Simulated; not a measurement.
## Ge (Fd-3m, 2 atoms in the cell): energy less the reference against volume, fitted and tested on a withheld row

System: Ge (Fd-3m, 2 atoms in the cell), 2 Ge in the cell. From the study “Phonons of Ge (Fd-3m, 2 atoms in the cell) against volume”.

Method: DFT LDA, scalar-relativistic, plane waves, PAW; PAW set soft_1. Settings shared by all rows: cutoff 420 eV, Gaussian occupations. At volume ratio 1.04 and 1.06 the gap on the mesh is under 0.05 eV, where mesh and smearing no longer suit, so these members are left out. The PAW files were made for PBE; the program adapts parts of them to the functional of the run, but their partial waves stay those of PBE, an approximation that was not tested in this session. Only the zone centre was solved, so an instability at another wavevector cannot show here. The k mesh is shifted off Γ, so the gap on the mesh misses a band edge that lies there.

Each row is one cell with its response, relaxed at fixed volume as far as symmetry leaves anything free; energies are extrapolated to zero smearing, and E0 is that at rest; members with a gap under 0.05 eV are left out; shape and atoms are relaxed in each cell where symmetry leaves them free; all runs use 12×12×12 k points and Gaussian smearing of 0.015 eV.

Results; the value marked ? is withheld:

| volume (Å³/atom) | energy less the reference (meV/atom) |
| --- | --- |
| 19.985 | 61.23 |
| 20.429 | 37.58 |
| 20.873 | 20.29 |
| 21.317 | ? |
| 21.762 | 2.08 |
| 21.984 | 0.51 |
| 22.206 | 0.00 |
| 22.65 | 1.93 |

Q: Fit the rows given and predict the energy less the reference at volume = 21.317 Å³/atom.

**Law.** Energy against volume follows the Birch–Murnaghan form, which is a polynomial in the Eulerian strain: third order, a cubic in t = (V/21.762)^(−2/3) − 1. In symbols, E = c0 + c1 t + c2 t² + c3 t³, with energy less the reference in meV/atom.

**Fit.** Least squares on 7 rows gives c0 = 2.0781, c1 = 311.493, c2 = 11739.1 and c3 = 4358.85.

| volume (Å³/atom) | t | computed | fit | computed − fit |
| --- | --- | --- | --- | --- |
| 19.985 | 0.058432 | 61.23 | 61.230 | 0.000 |
| 20.429 | 0.04304 | 37.58 | 37.579 | 0.001 |
| 20.873 | 0.028196 | 20.29 | 20.292 | -0.002 |
| 21.762 | 0 | 2.08 | 2.078 | 0.002 |
| 21.984 | -0.0067436 | 0.51 | 0.510 | 0.000 |
| 22.206 | -0.013375 | 0.00 | 0.001 | -0.001 |
| 22.65 | -0.026311 | 1.93 | 1.930 | 0.000 |

The slope vanishes at t = -0.01337, so the minimum lies at V = 21.762 × (1 + t)^(−3/2) = 22.21 Å³/atom. There B = V d²E/dV² = (4/9)(1 + t)² (d²E/dt²) / V = 72.2 GPa.

**Prediction.** At volume = 21.317 Å³/atom, t = 0.013869, so the law predicts 8.668 meV/atom. The computed value is 8.66 meV/atom, 0.008 below the prediction. The row lies between fitted rows, so this is an interpolation. The miss is 6.6 times the rms residual of the fit, 0.001.

Wall times in the study that this comes from, which may hold more runs than are used here (LDA, Ge, 2 atoms, cutoff 420 eV), all on 4 threads of Intel Xeon Platinum 8488C (Sapphire Rapids), shared host:

| run | k-mesh | runs | wall time |
| --- | --- | --- | --- |
| cell relaxation | 14×14×14 | 1 | 3.3 s |
| cell relaxation | 12×12×12 | 8 | 2.8 to 4.3 s each |
| DFPT phonons | 12×12×12 | 8 | 11 to 12 s each |

[Hosts, paths, dates, database ids (printed as entryN), source tags and the programs' standing remarks are cut or masked in the printed files.]
